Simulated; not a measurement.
# Cost against accuracy in the optics of MnH2O2 (model structure), part 2 of 2

Aim: to see which settings the spectrum of MnH2O2 (model structure) depends on, and what each costs. The structure is a model built here, which may or may not match a known phase.

DFT, PBE+U, plane-wave PAW, default files, scalar-relativistic, independent-particle optical response without local fields.

So far. Step 4 (Cutoff, 300 eV): The static polarisability hardly moves (0.8886 to 0.8873 Å), the least direct gap stays at 1.54 eV, the onset goes from 3.49 to 3.47 eV and the strongest peak stays at 13.2 eV, in 70 % of the base run's time. Step 5 (Functional LDA): The static polarisability goes from 0.889 to 0.951 Å, the least direct gap goes from 1.54 to 1.50 eV, the onset goes from 3.49 to 2.29 eV and the strongest peak goes from 13.2 to 13.1 eV, at about the same cost.

## 6. A changed input

In this try the input is made faulty on purpose, to show what that does.

This step: DFT, PBE+U, plane-wave PAW, default files, scalar-relativistic, independent-particle optical response without local fields.

File input.yaml:

```yaml
crystal:
  lattice:
    - [3.3903245684, 9.85044e-05, 0.0]
    - [1.6952475969, 2.936057948, 0.0]
    - [0.0, 0.0, 19.07]
  atoms:
    - { symbol: Mn, position: [0.3333, 0.3333, 0.5], spin: 4.0 }
    - { symbol: O, position: [-2.66132e-05, -2.66132e-05, 0.5560137069] }
    - { symbol: O, position: [0.6666266132, 0.6666266132, 0.4439862931] }
    - { symbol: H, position: [0.9999685207, 0.9999685207, 0.6067094346] }
    - { symbol: H, position: [0.6666314793, 0.6666314793, 0.3932905654] }
magnetization:
  spin_polarized: true
kpoints:
  mp_grid: { grid: [9, 9, 1] }
scf:
  occupations: { method: gaussian, width: 0.02 }
  n_extra_bands: 2
  max_iter: 60
hamiltonian:
  xc: pbe
  pseudopotentials: { kind: paw }
  hubbard: [{ species: Mn, l: d, u_eff: 3.9 }]
output:
  optics:
    e_range: [0, 20]
    de: 0.05
    sigma: 0.1
    nscf_kmesh: { grid: [12, 12, 1] }
    bands: scf
```

Command:

```bash
dft run input.yaml --threads 4 --pin off --max-ram 8192MiB --backend cpu --events-out ev --progress --plain --runs-dir out
```

Numbers of over 12 decimals in the logs are rounded to 6 here.

The program printed:

```text
Warning: the band count 17 (scf.n_extra_bands) hosts the net moment |M| = 4.0000 μB (N_el = 29) but caps the reachable moment at 2·n_bands − N_el = 5.0000 μB, below the 22 bands that the automatic rule leaves for it — a moment growing past the seed, or the majority channel's smearing tail, pins there with fewer empty majority states than that count leaves; raise or omit scf.n_extra_bands unless the cap is intended
Mn: projections on atomic orbitals take those of the free atom [Ne] 3s2 3p6 3d5 4s2, of charge +0.00 (hamiltonian.pseudopotentials.projection_atoms); the dataset's partial waves leave at most 9.0e-7 of an orbital's norm unspanned inside its sphere
O: projections on atomic orbitals take those of the free atom [He] 2s2 2p4, of charge +0.00 (hamiltonian.pseudopotentials.projection_atoms); the dataset's partial waves leave at most 1.9e-8 of an orbital's norm unspanned inside its sphere
H: projections on atomic orbitals take those of the free atom 1s1, of charge +0.00 (hamiltonian.pseudopotentials.projection_atoms); the dataset's partial waves leave at most 1.2e-11 of an orbital's norm unspanned inside its sphere
scf.n_extra_bands = 2 over 15 filled bands (N_el = 29.0): the run solves 17 bands
Engine: dft, x86_64-unknown-linux-gnu
Pseudopotentials: kind: paw
Pseudopotential: Mn, paw, valence charge 15, recommended cutoff 420 eV (normal), Mn.paw
Pseudopotential: O, paw, valence charge 6, recommended cutoff 420 eV (normal), O.paw
Pseudopotential: H, paw, valence charge 1, recommended cutoff 420 eV (normal), H.paw
Functional definition: PBE
  parameter kappa = 0.804
  parameter beta = 0.066725
  exchange = pbe_x(kappa = kappa, mu = beta*pi^2/3)
  correlation = pbe_c(beta = beta)
Crystal: 5 atoms, lattice volume = 189.823 Å³
Basis set: ecut = 420 eV, 3723 PW (Γ)
Bands: 17, of which v1, the nominal top of the filled ones, is band 15 counted from 1 (14 counted from 0)
Symmetry: 4 space group operations
Space group: C2/m (ITA 12), of the structure as read, at distance tolerance 5.7e-5 Å
Magnetic group: BNS 12.58 (UNI 65), of the structure as read, at distance tolerance 5.7e-5 Å
k-points: 25 of 81
Non-local potential: Mn, projectors of the file, l = 0: 3, l = 1: 2, l = 2: 3, l = 3: 1
Non-local potential: O, projectors of the file, l = 0: 2, l = 1: 2, l = 2: 1
Non-local potential: H, projectors of the file, l = 0: 2, l = 1: 1
PAW form: soft (Blöchl's): semilocal exchange-correlation on the pseudo side does not see the compensation charge
PAW one-centre angular grid: Mn, 590 points (default); XC on 64 Gauss nodes
PAW one-centre angular grid: O, 110 points (default); XC on 64 Gauss nodes
PAW one-centre angular grid: H, 110 points (default); XC on 64 Gauss nodes
[...]
SCF iter  12: F=—  HF=-5065.388545 eV  |F-HF|=—  |Δ(HF+E_count)|=   5.17e-7  Δρ=1.61e-5 (↑1.61e-5 ↓1.05e-5)  dr2=1.14e-6  dr2_m=2.53e-8  M=5.000 μB ∫|m|=5.000 μB  β_m=0.59  ethr=1.43e-9  ⟨swp⟩=2.8  Hψ=1723  notcnv=0
SCF iter  13: F=—  HF=-5065.388544 eV  |F-HF|=—  |Δ(HF+E_count)|=   4.11e-7  Δρ=6.22e-7 (↑4.10e-7 ↓6.22e-7)  dr2=2.67e-10  dr2_m=3.66e-10  M=5.000 μB ∫|m|=5.000 μB  β_m=0.69  ethr=1.43e-9  ⟨swp⟩=2.1  Hψ=1590  notcnv=0
SCF iter  14: F=—  HF=-5065.388544 eV  |F-HF|=—  |Δ(HF+E_count)|=  3.87e-10  Δρ=3.30e-7 (↑3.30e-7 ↓1.29e-7)  dr2=8.18e-11  dr2_m=7.88e-11  M=5.000 μB ∫|m|=5.000 μB  β_m=0.83  ethr=1.00e-12  ⟨swp⟩=3.0  Hψ=1865  notcnv=0
SCF iter  15: F=-5065.388544 eV  HF=-5065.388544 eV  |F-HF|=5.46e-12  |Δ(HF+E_count)|=  6.55e-11  Δρ=6.72e-8 (↑6.26e-8 ↓6.72e-8)  dr2=9.36e-12  dr2_m=4.98e-12  M=5.000 μB ∫|m|=5.000 μB  ethr=1.00e-12  ⟨swp⟩=2.4  Hψ=3256  notcnv=0
SCF 1 converged in 15 iterations: F = -5065.388544 eV  dr2 = 9.36e-12
[...]
NSCF: frozen V_eff on 43 k-points
WARN: output.optics: not made: optics analysis refused: optics requires conduction headroom: all 17 computed bands are occupied; raise scf.n_extra_bands well above the filled count. The run goes on to what it still can, and will not end as completed
SCF converged after 15 iterations
Magnetization: 5.0000 μB (17.0000 up, 12.0000 down)
Absolute magnetization: 5.0002 μB (∫|ρ↑−ρ↓|, with the PAW one-centre terms)
Spin contamination: 0.0055 ħ² per cell (⟨S²⟩ above its minimum at these occupations)
Per-site moments (μB) at R_I (Å): [(4.313580, 0.919816), (0.024089, 0.398792), (0.024089, 0.398792), (0.0030725, 0.398792), (0.0030725, 0.398792)]
Free energy (F): -5065.388544 eV
Harris-Foulkes:  -5065.388544 eV  (|F-HF|=5.46e-12)
Internal energy: -5065.388544 eV  (E = F + TS)
E sigma→0 (E₀):  -5065.388544 eV
Fermi energy:    -0.091427 eV
--- Per-component energies (eV) ---
  E_band       = -604.866819
  E_kinetic    = 674.869874
  E_local      = -19768.967777  (includes V_loc(G=0)·N_el)
  E_nonlocal   = 355.448398
  E_hartree    = 9439.191205
  E_xc         = -274.428307
  E_vxc        = -350.413677  (∫ρ·V_xc dr)
  E_hubbard    = 0.419134  (on-site DFT+U / exact-exchange correction)
  E_vhub       = -9.291645  (the Hubbard potential's part of the band-sum identity)
  E_paw        = -1626.499750  (= ΣΔE_a)
  E_vpaw       = -384.896959  (= ΣTr[D̂ρ^β])
  E_aug_tail   = 0.002430  (compensation charges beyond the density's cutoff)
  E_ewald      = 6134.576249
  E_smearing   = -0.000000  (= −TS)
  E_closure    = 0.000000  (closes the sum)
  Σ components = -5065.388544   (vs F -5065.388544, Δ=0.00e0)
--- Band table (eV; the first three rows and the last of 50) ---
  k-point 0 ↑: bands = [... 11 lower, -4.2770, -4.0221, -3.0135, -3.0133, -0.9972, -0.9971]
  k-point 1 ↑: bands = [... 11 lower, -4.3784, -4.0781, -3.1526, -2.9644, -1.2895, -1.0492]
  k-point 2 ↑: bands = [... 11 lower, -4.5323, -4.1659, -3.3086, -2.9764, -1.8854, -1.1340]
  k-point 24 ↓: bands = [... 11 lower, -3.5239, 3.4892, 4.1472, 4.2937, 4.3844, 4.6330]
Occupation matrices written to <dir>
Error: optics analysis refused: optics requires conduction headroom: all 17 computed bands are occupied; raise scf.n_extra_bands well above the filled count
```

The job ended after 4.7 s (4 threads of Intel Xeon Platinum 8488C (Sapphire Rapids), shared host; peak memory 0.62 GiB).

The run ended with an error after its SCF cycle had converged; no result of it is taken.

The program's message: “Error: optics analysis refused: optics requires conduction headroom: all 17 computed bands are occupied; raise scf.n_extra_bands well above the filled count”

The fault put into the input: too few empty bands for the window (output.optics.bands = "scf" and scf.n_extra_bands = 2).

The cure is to go back to the base run's input.

## 7. Sum at the mesh points, 12×12×1

How good is the plain sum over mesh points?

input.yaml, as its differences from that of step 6:

```diff
@@ -17,4 +17,2 @@
   occupations: { method: gaussian, width: 0.02 }
-  n_extra_bands: 2
-  max_iter: 60
 hamiltonian:
@@ -29,2 +27,3 @@
     nscf_kmesh: { grid: [12, 12, 1] }
-    bands: scf
+    kdotp_interpolation: "off"
+    bands: { spectra_wanted_up_to: 20 }
```

The program printed:

```text
[...]
Crystal: 5 atoms, lattice volume = 189.823 Å³
Basis set: ecut = 420 eV, 3723 PW (Γ)
Bands: 22, of which v1, the nominal top of the filled ones, is band 15 counted from 1 (14 counted from 0)
[...]
k-points: 25 of 81
[...]
SCF 1 converged in 15 iterations: F = -5065.388544 eV  dr2 = 7.71e-13
[...]
SCF converged after 15 iterations
Magnetization: 5.0000 μB (17.0000 up, 12.0000 down)
[...]
Free energy (F): -5065.388544 eV
[...]
Fermi energy:    -0.228070 eV
[...]
(head of the table of spectra)
# eps_inf(xx yy zz) = 1.585513 1.585502 1.533736
# eps_inf_bands = all
# eps_inf_summed_bands(xx yy zz) = 1.558249 1.558236 1.509983
# eps_inf_completed(xx yy zz) = 1.585513 1.585502 1.533736
# k_sum = mesh_points (output.optics.kdotp_interpolation: off)
# eps_inf_relative_error = 0.0006
# f_sum_n_eff(xx yy zz) = 13.654424 13.654080 14.917231 of n_electrons = 29.000000
# f_sum_n_eff_momentum_only(xx yy zz) = 10.672742 10.672049 11.855371
# n_bands = 82
# n_bands_set_by = photon_energy
# valid_up_to_ev = 25.872734
# evaluated_top_ev = 112.650000
# all_electron_strengths = true
# band_completion = completed
# lanczos_steps = 7
# wanted_up_to_ev = 20.000000
```

Elapsed: 20 s, on 4 threads; peak memory 1.4 GiB; 76 s of CPU time.

Numbers from this step:

- site moments: 4.314, 0.02409, 0.02409, 0.003072, 0.003072 μB
- static polarisability along x: 0.8885 Å
- least direct gap on the mesh: 1.538 eV
- bands summed: 82
- spectra valid up to: 25.87 eV
- electrons in the f-sum: 13.65

The sum runs over mesh points 0.18 Å⁻¹ apart with no interpolation, so peaks are partly noise of the mesh and static values carry its error.

The absorbance of the free sheet has structure finer than the step of the table below, so its rows give means over 1 eV, whole bins alone (the curve runs from 0 to 20 eV). Peaks (eV: height): base run 8.2: 5.65, 8.7: 6.00, 12.0: 6.80, 13.2: 7.79, 17.9: 5.19; sum at the mesh points, 12×12×1 8.0: 6.29, 11.7: 6.71, 12.0: 7.69, 12.4: 7.42, 13.2: 7.76, 14.7: 6.87, 15.6: 6.38.

The runs together. Absorbance of the free sheet against photon energy; means over each step:

| photon energy (eV) | base run (%) | sum at the mesh points, 12×12×1 (%) |
| --- | --- | --- |
| 1 | 1.4e-4 | 0 |
| 2 | 0.182 | 0.196 |
| 3 | 0.359 | 0.348 |
| 4 | 1.31 | 1.27 |
| 5 | 1.17 | 1.21 |
| 6 | 1.60 | 1.55 |
| 7 | 3.61 | 3.71 |
| 8 | 4.88 | 4.78 |
| 9 | 4.99 | 4.92 |
| 10 | 3.35 | 3.48 |
| 11 | 4.57 | 4.54 |
| 12 | 6.43 | 6.47 |
| 13 | 6.15 | 6.11 |
| 14 | 5.96 | 5.96 |
| 15 | 5.69 | 5.57 |
| 16 | 4.70 | 4.88 |
| 17 | 4.17 | 4.07 |
| 18 | 4.51 | 4.60 |
| 19 | 4.17 | 4.12 |

The static polarisability stays at 0.889 Å and the least direct gap stays at 1.54 eV, in 55 % of the base run's time.

## 8. Settings drawn wide

A setting or two is moved away from the usual value to see whether the spectrum cares.

input.yaml, as its differences from that of step 7:

```diff
@@ -14,3 +14,3 @@
 kpoints:
-  mp_grid: { grid: [9, 9, 1] }
+  mp_grid: { grid: [9, 9, 1], shift: [0.5, 0.5, 0.0] }
 scf:
@@ -27,3 +27,5 @@
     nscf_kmesh: { grid: [12, 12, 1] }
-    kdotp_interpolation: "off"
     bands: { spectra_wanted_up_to: 20 }
+basis:
+  ecutwfc: "22.0 Ry"
+  ecutrho_ratio: 8
```

The program printed:

```text
[...]
Crystal: 5 atoms, lattice volume = 189.823 Å³
Basis set: ecut = 299.325248705868 eV, 2237 PW (Γ)
Bands: 22, of which v1, the nominal top of the filled ones, is band 15 counted from 1 (14 counted from 0)
Symmetry: 4 space group operations
[...]
k-points: 25 of 81
[...]
Starting moments: Σ|m| = 4 μB on 1 of 5 sites
[...]
SCF iter   1: F=—  HF=-5066.899646 eV  |F-HF|=—  |Δ(HF+E_count)|=         —  Δρ=4.84e-2 (↑4.84e-2 ↓4.18e-2)  dr2=1.13e1  dr2_m=1.31e0  M=5.000 μB ∫|m|=5.000 μB  β_m=1.00  ethr=3.10e-3  ⟨swp⟩=7.7  Hψ=5908  notcnv=0
[...]
SCF iter  15: F=-5064.247410 eV  HF=-5064.247410 eV  |F-HF|=1.27e-11  |Δ(HF+E_count)|=  1.21e-10  Δρ=7.86e-8 (↑7.86e-8 ↓5.12e-8)  dr2=2.69e-12  dr2_m=6.32e-12  M=5.000 μB ∫|m|=5.000 μB  ethr=1.00e-12  ⟨swp⟩=10.2  Hψ=4793  notcnv=0
SCF 1 converged in 15 iterations: F = -5064.247410 eV  dr2 = 2.69e-12
[...]
NSCF: frozen V_eff on 43 k-points
output.optics: what the bands over the 82 summed would add to eps1, eps2 and the energy-loss function is held between a lower and an upper bound (6 Lanczos steps). eps1, eps2 and their loss function (loss_summed_bands) are given on every row as the summed bands alone make them. Along an axis, on a row where the two bounds hold the loss function to about 1 % of the greater of itself and 0.5 % of |1/eps|, its cell (loss_completed) is given, with the completed eps1 and eps2 that it is formed of (a cell that is left empty reads nan in the table and null in the record). The two bounds hold it so along every axis on all 401 rows up to 20.000 eV. [rest of the remark cut]
SCF converged after 15 iterations
Magnetization: 5.0000 μB (17.0000 up, 12.0000 down)
Absolute magnetization: 5.0003 μB (∫|ρ↑−ρ↓|, with the PAW one-centre terms)
[...]
Per-site moments (μB) at R_I (Å): [(4.320196, 0.919816), (0.023360, 0.398792), (0.023360, 0.398792), (0.00310368, 0.398792), (0.00310368, 0.398792)]
Free energy (F): -5064.247410 eV
[...]
Internal energy: -5064.247410 eV  (E = F + TS)
E sigma→0 (E₀):  -5064.247410 eV
Fermi energy:    -0.219819 eV
[...]
--- Band table (eV; the first three rows and the last of 50) ---
  k-point 0 ↑: bands = [... 11 lower, -4.3428, -4.0753, -3.0670, -3.0087, -1.1059, -1.0409, 0.6012, 1.2410, ... 3 higher]
  k-point 1 ↑: bands = [... 11 lower, -4.5106, -4.1370, -3.2368, -2.9536, -1.4703, -1.1352, 1.0833, 1.5809, ... 3 higher]
  k-point 2 ↑: bands = [... 11 lower, -4.6335, -4.2150, -3.3920, -3.0178, -2.0287, -1.2191, 1.9609, 2.2807, ... 3 higher]
  k-point 24 ↓: bands = [... 11 lower, -3.4822, 3.3552, 4.1341, 4.2568, 4.4352, 4.4792, 4.9150, 5.2753, ... 3 higher]
Occupation matrices written to <dir>
```

Elapsed: 26 s, on 4 threads; peak memory 1.7 GiB.

The run finished with changed settings (basis.ecutwfc = "22.0 Ry", kpoints.mp_grid.shift = [0.5, 0.5, 0.0] and basis.ecutrho_ratio = 8); it serves as a test.

The static polarisability hardly moves (0.8886 to 0.8876 Å), the least direct gap goes from 1.54 to 1.53 eV, the onset goes from 3.49 to 3.46 eV and the strongest peak stays at 13.2 eV, in 70 % of the base run's time.

The absorbance of the free sheet has structure finer than the step of the table below, so its rows give means over 0.5 eV, whole bins alone (the curve runs from 0 to 20 eV). Peaks (eV: height): sound run 8.25: 5.65, 8.70: 6.00, 12.00: 6.80, 13.20: 7.79, 17.90: 5.19; this run 8.20: 5.78, 8.70: 6.06, 11.95: 6.71, 13.15: 7.64, 14.55: 6.56, 17.90: 5.14.

The runs together. Table of absorbance of the free sheet by photon energy; means over each step:

| photon energy (eV) | sound run (%) | this run (%) |
| --- | --- | --- |
| 1.0 | 0 | 0 |
| 1.5 | 0.0119 | 0.0124 |
| 2.0 | 0.130 | 0.128 |
| 2.5 | 0.419 | 0.415 |
| 3.0 | 0.342 | 0.341 |
| 3.5 | 0.739 | 0.796 |
| 4.0 | 1.45 | 1.47 |
| 4.5 | 1.15 | 1.11 |
| 5.0 | 1.05 | 1.12 |
| 5.5 | 1.40 | 1.34 |
| 6.0 | 1.48 | 1.49 |
| 6.5 | 2.59 | 2.71 |
| 7.0 | 3.73 | 3.67 |
| 7.5 | 4.18 | 4.20 |
| 8.0 | 5.17 | 5.20 |
| 8.5 | 4.96 | 4.95 |
| 9.0 | 5.46 | 5.27 |
| 9.5 | 3.56 | 3.45 |
| 10.0 | 3.58 | 3.50 |
| 10.5 | 3.41 | 3.43 |
| 11.0 | 4.81 | 4.80 |
| 11.5 | 5.43 | 5.49 |
| 12.0 | 6.61 | 6.53 |
| 12.5 | 6.40 | 6.33 |
| 13.0 | 5.99 | 6.08 |
| 13.5 | 6.25 | 6.09 |
| 14.0 | 5.85 | 5.86 |
| 14.5 | 6.16 | 6.18 |
| 15.0 | 5.45 | 5.43 |
| 15.5 | 5.48 | 5.44 |
| 16.0 | 4.50 | 4.43 |
| 16.5 | 4.36 | 4.35 |
| 17.0 | 4.06 | 4.06 |
| 17.5 | 4.39 | 4.36 |
| 18.0 | 4.60 | 4.64 |
| 18.5 | 4.47 | 4.44 |
| 19.0 | 4.18 | 4.21 |
| 19.5 | 3.70 | 3.69 |

## 9. The ladder

Missteps, static runs and runs along another axis are left out of this table.

Times are for 4 threads of Intel Xeon Platinum 8488C (Sapphire Rapids), shared host. The series side by side:

| no. | run | static polarisability along x (Å) | least direct gap on the mesh (eV) | time | memory (GiB) |
| --- | --- | --- | --- | --- | --- |
| 1 | spectrum | 0.8886 | 1.538 | 36 s | 1.9 |
| 2 | cutoff, 300 eV | 0.8873 | 1.539 | 26 s | 1.6 |
| 3 | functional LDA | 0.9511 | 1.496 | 38 s | 2.0 |
| 4 | sum at the mesh points, 12×12×1 (k not converged) | 0.8885 | 1.538 | 20 s | 1.4 |

## 10. Results

```yaml
static_polarisability_along_x: 0.889 Å
onset_0p5_absorbance_or_the_direct_gap_if_higher: 3.49 eV
strongest_absorbance_peak: 13.2 eV
peak_absorbance: 7.80 %
```

The static polarisability, missteps apart, moves most in “functional LDA” (+7 %). It changes by under 1 % in “cutoff, 300 eV” and “sum at the mesh points, 12×12×1”. The absorbance passes 0.5 % only at 3.49 eV, 1.95 eV above the least direct gap: the lowest transitions are weak or forbidden for this polarisation, or few states take part. Across the runs of step 9 the static polarisability along x runs from 0.887 Å (cutoff, 300 eV) to 0.951 Å (functional LDA), while the wall time spans a factor of 1.9. Excitons and phonon-assisted transitions are missing, and so are local fields. In the base run ε includes the program's bounded estimate of what the bands above those summed add. The magnetic state comes from one start and need not be the lowest. In the base run the cell is 19.1 Å high, and the in-plane polarisability is (ε − 1) times that height over 4π; a run in another cell uses its own height.

[Logs are printed without paths, hosts, clocks, repeated set-up lines and the standing remarks that a program may print on its own settings, such as how far it seeks lower states.]

[Hosts, paths, dates, database ids (printed as entryN), source tags and the programs' standing remarks are cut or masked in the printed files.]
